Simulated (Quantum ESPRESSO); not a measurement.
# Fixed-spin-moment curve of Mn3SnN, part 2 of 2

How stiff is the total moment of Mn3SnN, and does E(M) have further minima?

Quantum ESPRESSO 7.5; PBE; plane waves with GBRV 1.5 PBE potentials, no spin-orbit coupling.

So far, absolute magnetization (μB): step 2 (No moment imposed) 8.97.

## (4) Moment fixed at 1.889 μB

Contents of pw.py:

```python
from ase import Atoms
from ase.calculators.espresso import Espresso, EspressoProfile

atoms = Atoms(['Mn', 'Mn', 'Mn', 'Sn', 'N'],
    cell=[[4.06, 0.0, 0.0],
         [0.0, 4.06, 0.0],
         [0.0, 0.0, 4.06]],
    scaled_positions=[[0.0, 0.5, 0.5],
         [0.5, 0.0, 0.5],
         [0.5, 0.5, 0.0],
         [0.0, 0.0, 0.0],
         [0.5, 0.5, 0.5]],
    pbc=True,
    magmoms=[0.6297, 0.6297, 0.6297, 0.0, 0.0])
input_data = {
    'control': {'calculation': 'scf', 'prefix': 'pwscf', 'outdir': './tmp', 'disk_io': 'nowf', 'tprnfor': True, 'tstress': True},
    'system': {'ecutwfc': 40.0, 'ecutrho': 280.0, 'nbnd': 49, 'occupations': 'smearing', 'smearing': 'fd', 'degauss': 0.00367493, 'nspin': 2, 'tot_magnetization': 1.889},
    'electrons': {'conv_thr': 1e-08, 'electron_maxstep': 150, 'mixing_beta': 0.3},
}
atoms.calc = Espresso(
    profile=EspressoProfile(command='mpirun -n 2 pw.x -nk 2', pseudo_dir='pseudo'),
    pseudopotentials={'Mn': 'mn_pbe_v1.5.uspp.F.UPF', 'Sn': 'sn_pbe_v1.4.uspp.F.UPF', 'N': 'n_pbe_v1.2.uspp.F.UPF'},
    input_data=input_data,
    kpts=(8, 8, 8),
    koffset=(0, 0, 0))
atoms.get_potential_energy()
energy = atoms.calc.results['free_energy']
print(f'free energy: {energy:.6f} eV')
print('site moments (muB):', atoms.get_magnetic_moments().round(3))
```

Command:

```
$ OMP_NUM_THREADS=1 python3 pw.py > pw.log
```

The log of the run:

```text
     [... lines left out ...]
free energy: -11061.257528 eV
site moments (muB): [ 0.634  0.634  0.634 -0.084 -0.079]
--- espresso.pwo ---
Program PWSCF v.7.5 starts
     [... lines left out ...]
     number of atoms/cell      =            5
     [... lines left out ...]
     number of electrons       =        64.00 (up:  32.94, down:  31.06)
     number of Kohn-Sham states=           49
     kinetic-energy cutoff     =      40.0000  Ry
     charge density cutoff     =     280.0000  Ry
     scf convergence threshold =      1.0E-08
     [... lines left out ...]
     48 Sym. Ops., with inversion, found
     [... lines left out ...]
     number of k points=    35  Fermi-Dirac smearing, width (Ry)=  0.0037
     [... lines left out ...]
     iteration # 17     ecut=    40.00 Ry     beta= 0.30
     [... lines left out ...]
     Magnetic moment per site  (integrated on atomic sphere of radius R)
     atom   1 (R=0.206)  charge= 12.2241  magn=  0.6339
     atom   2 (R=0.206)  charge= 12.2241  magn=  0.6339
     atom   3 (R=0.206)  charge= 12.2241  magn=  0.6339
     atom   4 (R=0.292)  charge= 11.8535  magn= -0.0842
     atom   5 (R=0.206)  charge=  4.3729  magn= -0.0790
     [... lines left out ...]
     the spin up/dw Fermi energies are    15.3483   15.6280 ev
!    total energy              =    -812.98750425 Ry
     estimated scf accuracy    <          8.6E-09 Ry
     smearing contrib. (-TS)   =      -0.00339154 Ry
     [... lines left out ...]
     total magnetization       =     1.89 Bohr mag/cell
     absolute magnetization    =     2.37 Bohr mag/cell
     convergence has been achieved in  17 iterations
     [... lines left out ...]
     Total force =     0.000000     Total SCF correction =     0.000000
     [... lines left out ...]
          total   stress  (Ry/bohr**3)                   (kbar)     P=     -245.89
     [... lines left out ...]
```

The job ended after 62 s (2 MPI ranks of Intel Xeon at 2.60GHz (Ice Lake), shared host; peak memory 0.47 GiB; 2.1 min of CPU time).

Spin moment in the atom's sphere by atom:

```csv
atom,spin moment in the atom's sphere (μB)
Mn1,0.634
Mn2,0.634
Mn3,0.634
Sn4,-0.084
N5,-0.079
```

This step gave:

* magnetization: 1.889 μB
* absolute magnetization: 2.373 μB
* half the difference of the two Fermi energies: -139.8 meV

## (5) Moment fixed at 3.778 μB

Edit pw.py of step 4 so:

```diff
@@ -13,6 +13,6 @@
     pbc=True,
-    magmoms=[0.6297, 0.6297, 0.6297, 0.0, 0.0])
+    magmoms=[1.2593, 1.2593, 1.2593, 0.0, 0.0])
 input_data = {
     'control': {'calculation': 'scf', 'prefix': 'pwscf', 'outdir': './tmp', 'disk_io': 'nowf', 'tprnfor': True, 'tstress': True},
-    'system': {'ecutwfc': 40.0, 'ecutrho': 280.0, 'nbnd': 49, 'occupations': 'smearing', 'smearing': 'fd', 'degauss': 0.00367493, 'nspin': 2, 'tot_magnetization': 1.889},
+    'system': {'ecutwfc': 40.0, 'ecutrho': 280.0, 'nbnd': 50, 'occupations': 'smearing', 'smearing': 'fd', 'degauss': 0.00367493, 'nspin': 2, 'tot_magnetization': 3.778},
     'electrons': {'conv_thr': 1e-08, 'electron_maxstep': 150, 'mixing_beta': 0.3},
```

Command:

```
$ OMP_NUM_THREADS=1 python3 pw.py > pw.log
```

The log of the run:

```text
     [... lines left out ...]
free energy: -11061.467363 eV
site moments (muB): [ 1.252  1.252  1.252 -0.134 -0.129]
--- espresso.pwo ---
Program PWSCF v.7.5 starts
     [... lines left out ...]
     number of atoms/cell      =            5
     [... lines left out ...]
     number of electrons       =        64.00 (up:  33.89, down:  30.11)
     number of Kohn-Sham states=           50
     kinetic-energy cutoff     =      40.0000  Ry
     charge density cutoff     =     280.0000  Ry
     scf convergence threshold =      1.0E-08
     [... lines left out ...]
     48 Sym. Ops., with inversion, found
     [... lines left out ...]
     number of k points=    35  Fermi-Dirac smearing, width (Ry)=  0.0037
     [... lines left out ...]
     iteration # 13     ecut=    40.00 Ry     beta= 0.30
     [... lines left out ...]
     Magnetic moment per site  (integrated on atomic sphere of radius R)
     atom   1 (R=0.206)  charge= 12.2283  magn=  1.2518
     atom   2 (R=0.206)  charge= 12.2283  magn=  1.2518
     atom   3 (R=0.206)  charge= 12.2283  magn=  1.2518
     atom   4 (R=0.292)  charge= 11.8600  magn= -0.1338
     atom   5 (R=0.206)  charge=  4.3766  magn= -0.1293
     [... lines left out ...]
     the spin up/dw Fermi energies are    15.4401   15.5936 ev
!    total energy              =    -813.00292687 Ry
     estimated scf accuracy    <          4.9E-09 Ry
     smearing contrib. (-TS)   =      -0.00352953 Ry
     [... lines left out ...]
     total magnetization       =     3.78 Bohr mag/cell
     absolute magnetization    =     4.59 Bohr mag/cell
     convergence has been achieved in  13 iterations
     [... lines left out ...]
     Total force =     0.000000     Total SCF correction =     0.000000
     [... lines left out ...]
          total   stress  (Ry/bohr**3)                   (kbar)     P=     -216.93
     [... lines left out ...]
```

Wall time 48 s (2 MPI ranks); peak memory 0.39 GiB; 95 s of CPU time.

Numbers from this step:

* magnetization: 3.778 μB
* absolute magnetization: 4.59 μB
* half the difference of the two Fermi energies: -76.7 meV
* largest moment: 1.252 μB

## (6) The curve

The runs not shown differ in the target, the start and the number of states alone. The point at 8.40 μB is the free run, entered with slope zero.

Energy over the lowest against total spin moment:

```csv
total spin moment (μB a cell),energy over the lowest (meV a cell)
0.00,778
1.89,508
3.78,298
5.67,161
7.56,24.5
8.40,0
9.45,35.7
11.33,719
```

The dE/dM by total spin moment:

```csv
total spin moment (μB a cell),dE/dM (meV/μB)
0.00,-0.213
1.89,-140
3.78,-76.7
5.67,-71.9
7.56,-56.3
8.40,0
9.45,88.4
11.33,622
```

Table of largest site moment by total spin moment:

```csv
total spin moment (μB a cell),largest site moment (μB)
0.00,5.6e-5
1.89,0.634
3.78,1.25
5.67,1.81
7.56,2.33
8.40,2.53
9.45,2.77
11.33,3.16
```

## (7) Outcome

| Quantity | Value |
| --- | --- |
| moment of the free run | 8.40 μB a cell |
| energy at zero total moment | 778 meV a cell over the lowest |
| ΔE/ΔM² from the lowest point to 9.45 and to 7.56 μB | 32 and 35 meV/μB² |

At zero total moment the site moments vanish, so the 778 meV a cell is the energy of forming them. The points show one minimum alone. All runs start parallel; opposed orders may lie lower. No Hubbard term acts here. In such compounds local and semilocal functionals without one often delocalise the d electrons, and can shrink or lose moments and miss the size, sign and order of the couplings.

[Logs and program files are shortened in this print: banners, set-up blocks, solver, clock and traceback lines can be left out without a mark of their own.]

[Logs are printed without paths, hosts, clocks, repeated set-up lines and the standing remarks that a program may print on its own settings, such as how far it seeks lower states.]

[Hosts, paths, dates, database ids (printed as entryN), source tags and the programs' standing remarks are cut or masked in the printed files.]

[Where a cell is said to come from a database of computed structures, the database is the Materials Project.]
